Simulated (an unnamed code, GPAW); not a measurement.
# Cost against accuracy in the optics of WS2 (model structure), part 2 of 2

Aim: to see which settings the spectrum of WS2 (model structure) depends on, and what each costs. The cell was made here by substitution or stacking, whether or not such a phase is known. The cell is first relaxed with the unnamed code.

GPAW 26.7.0; DFT, PBE, plane-wave PAW (GPAW data sets), scalar-relativistic, RPA, optical limit.

So far. Step 6 (Fewer bands): The static polarisability goes from 5.38 to 4.79 Å. Step 7 (Scissors of 1 eV): The static polarisability goes from 5.38 to 4.35 Å.

### Step 9. Coarser mesh, 12×12×1

A change of the response mesh tests the sum over the zone.

This step: DFT, PBE, plane-wave PAW (GPAW data sets), scalar-relativistic, bands at fixed density (GPAW 26.7.0).

File nscf.py:

```python
from ase.dft.bandgap import bandgap
from gpaw import GPAW, FermiDirac

calc = GPAW('gs.gpw').fixed_density(kpts={'size': (12, 12, 1), 'gamma': True}, nbands=32, convergence={'bands': 26},
                                    occupations=FermiDirac(0.001), txt='nscf.txt')
print('gap (eV)', bandgap(calc, output=None)[0])
print('direct gap (eV)', bandgap(calc, direct=True, output=None)[0])
calc.write('full.gpw', mode='all')
```

The run is started by

```sh
$ OMP_NUM_THREADS=1 python nscf.py
```

Numbers of over 12 decimals in the logs are rounded to 6 here.

What it wrote:

```text
Diagonalizing LCAO Hamiltonian
Converting LCAO to pw mode
convergence criteria:
- Maximum integral of absolute [eigenst]ate change: 4e-08 eV^2 / valence electron
maximum number of iterations: 150

SCF iterations
|iter     |      energy | eigst |  dens |
|iter:   1||             | +2.09 |       |
|iter:   2||             | +0.88 |       |
|iter:   3||             | -0.41 |       |
[...]
|iter:   9||             | -6.27 |       |
|iter:  10||             | -6.94 |       |
|iter:  11||             | -7.51c|       |
SCF steps: 11
  __  _  _
 | _ |_)|_||  |
 |__||  | ||/\| - 26.7.0

Versions:
  Python: 3.12.14
  ASE:    3.29.0
  Numpy:  2.5.5
  Scipy:  1.18.1
  Libxc:  7.0.0

Input parameters:
  mode=PW(ecut=400.0),
  convergence={'bands': 26},
  gpts=array([15, 15, 90]),
  kpts=MonkhorstPack(size=(12, 12, 1), gamma=True),
  maxiter=150,
  nbands=32,
  occupations=Occupations(name='fermi-dirac', width=0.001, fixmagmom=False),
  parallel={},
  xc=XC(name='PBE')

--- standard output ---
gap (eV) 1.801192
direct gap (eV) 1.801192
```

### Step 10. Dielectric function on the coarser mesh, 12×12×1

This step: DFT, PBE, plane-wave PAW (GPAW data sets), scalar-relativistic, RPA, optical limit (GPAW 26.7.0).

File df.py:

```python
from gpaw.response.df import DielectricFunction

df = DielectricFunction('full.gpw', frequencies={'type': 'nonlinear', 'domega0': 0.03, 'omega2': 8},
                        ecut=80,
                        eta=0.05,
                        nbands=26,
                        truncation='2D',
                        txt='df.txt')
for direction in ['x']:
    df.get_polarizability(xc='RPA', direction=direction, filename=f'df_{direction}.csv')
```

The run is started by

```sh
$ OMP_NUM_THREADS=1 python df.py
```

What it wrote:

```text
Using integrator: PointIntegrator
NonLinearFrequencyDescriptor(from 0.000 to 86.247 eV, 527 points)
Nonperiodic BCs:  [False False  True]
Using integrator: PointIntegrator
NonLinearFrequencyDescriptor(from 0.000 to 86.247 eV, 527 points)
Nonperiodic BCs:  [False False  True]

Calculating chi0 body with:
    Ground state adapter containing:
    Number of spins: 1
    Number of kpoints: 144
    Number of irreducible kpoints: 43
    Number of completely occupied states: 13
    Number of partially occupied states: 13

    Linear response parametrization:
    q_c: [0.0, 0.0, 0.0]
[...]
Calculating chi0 optical extensions with:
    Ground state adapter containing:
    Number of spins: 1
    Number of kpoints: 144
    Number of irreducible kpoints: 43
    Number of completely occupied states: 13
    Number of partially occupied states: 13

    Linear response parametrization:
    Number of frequency points: 527
    Planewave cutoff: 80.0
    Number of bands: 26
    Number of planewaves: 285
    Broadening (eta): 0.05
Integrating chi0 head and wings.

Symmetries of q_c:
    Direct symmetries (Uq -> q): 2
    Indirect symmetries (TUq -> q): 2
In total 4 allowed symmetries.

43 groups of equivalent kpoints. 70.138889% reduction.

Integral kind: spectral function wings
```

Numbers from this step:

```
static polarisability along x : 5.391 Å
```

The sum runs over mesh points 0.19 Å⁻¹ apart with no interpolation, so peaks are partly noise of the mesh and static values carry its error.

The absorbance of the free sheet has structure finer than the step of the table below, so its rows give means over 0.2 eV, whole bins alone (the curve runs from 0 to 5.87 eV). Peaks (eV: height): base run 3.26: 19.0, 3.64: 15.6, 4.16: 17.0, 4.47: 17.4, 4.84: 17.5, 5.32: 14.3, 5.66: 15.8; dielectric function on the coarser mesh, 12×12×1 2.43: 10.3, 3.18: 21.8, 3.43: 21.4, 4.16: 21.4, 4.93: 22.6, 5.32: 10.6, 5.61: 19.7.

The runs together. The absorbance of the free sheet by photon energy; means over each step:

| photon energy (eV) | base run (%) | dielectric function on the coarser mesh, 12×12×1 (%) |
| --- | --- | --- |
| 0.2 | 0.00115 | 0.00118 |
| 0.4 | 0.00448 | 0.00457 |
| 0.6 | 0.0105 | 0.0108 |
| 0.8 | 0.0202 | 0.0208 |
| 1.0 | 0.0354 | 0.0371 |
| 1.2 | 0.0605 | 0.0654 |
| 1.4 | 0.109 | 0.127 |
| 1.6 | 0.257 | 0.416 |
| 1.8 | 1.19 | 2.58 |
| 2.0 | 3.23 | 0.786 |
| 2.2 | 2.37 | 1.19 |
| 2.4 | 3.59 | 6.84 |
| 2.6 | 4.67 | 4.24 |
| 2.8 | 10.5 | 9.74 |
| 3.0 | 14.9 | 13.9 |
| 3.2 | 18.4 | 19.0 |
| 3.4 | 15.8 | 17.9 |
| 3.6 | 14.4 | 10.2 |
| 3.8 | 12.6 | 14.3 |
| 4.0 | 15.2 | 14.7 |
| 4.2 | 15.6 | 17.9 |
| 4.4 | 14.1 | 12.2 |
| 4.6 | 14.7 | 10.9 |
| 4.8 | 15.4 | 17.9 |
| 5.0 | 13.8 | 18.1 |
| 5.2 | 13.3 | 9.35 |
| 5.4 | 11.3 | 8.24 |
| 5.6 | 13.8 | 15.9 |

The static polarisability hardly moves (5.381 to 5.391 Å).

### Step 11. Result

Missteps, static runs and runs along another axis are left out of this table.

The runs compared:

| no. | run | static polarisability along x (Å) |
| --- | --- | --- |
| 1 | dielectric function, RPA | 5.381 |
| 2 | fewer bands | 4.786 |
| 3 | scissors of 1 eV | 4.348 |
| 4 | dielectric function on the coarser mesh, 12×12×1 | 5.391 |

### Step 12. Results

| Item | Value |
| --- | --- |
| static polarisability along x | 5.38 Å |

**Reading.** The static polarisability moves most in “scissors of 1 eV” (-19 %) and “fewer bands” (-11 %). It changes by under 1 % in “dielectric function on the coarser mesh, 12×12×1”. On the mesh the gap is 1.80 eV and the least direct gap 1.80 eV. Across the runs of step 11 the static polarisability along x runs from 4.35 Å (scissors of 1 eV) to 5.39 Å (dielectric function on the coarser mesh, 12×12×1). Excitons and phonon-assisted transitions are missing; PBE gaps are as a rule too small, which pulls the onset down and the polarisability up. Spin-orbit coupling is left out although heavy atoms are present. The curves end at 6 eV, about where the summed bands run out. GPAW gives the polarisability directly, with the Coulomb interaction cut off across the sheet. In this version of GPAW the matrix elements of the optical limit are incomplete, which can lower ε − 1 by up to a tenth where first-row anions or d states rule, and shift it by more in d metals. In the base run the sum runs over mesh points 0.09 Å⁻¹ apart with no interpolation, so peaks are partly noise of the mesh and static values carry its error. Besides steps told in other documents, this task had 1 step that the program refused or didn't finish and 2 runs with a known fault of program or setting; those not told in a step above aren't shown.

[Machine, clock and banner lines and Python warnings are left out of the logs.]

[Logs are printed without paths, hosts, clocks, repeated set-up lines and the standing remarks that a program may print on its own settings, such as how far it seeks lower states.]

[Hosts, paths, dates, database ids (printed as entryN), source tags and the programs' standing remarks are cut or masked in the printed files.]
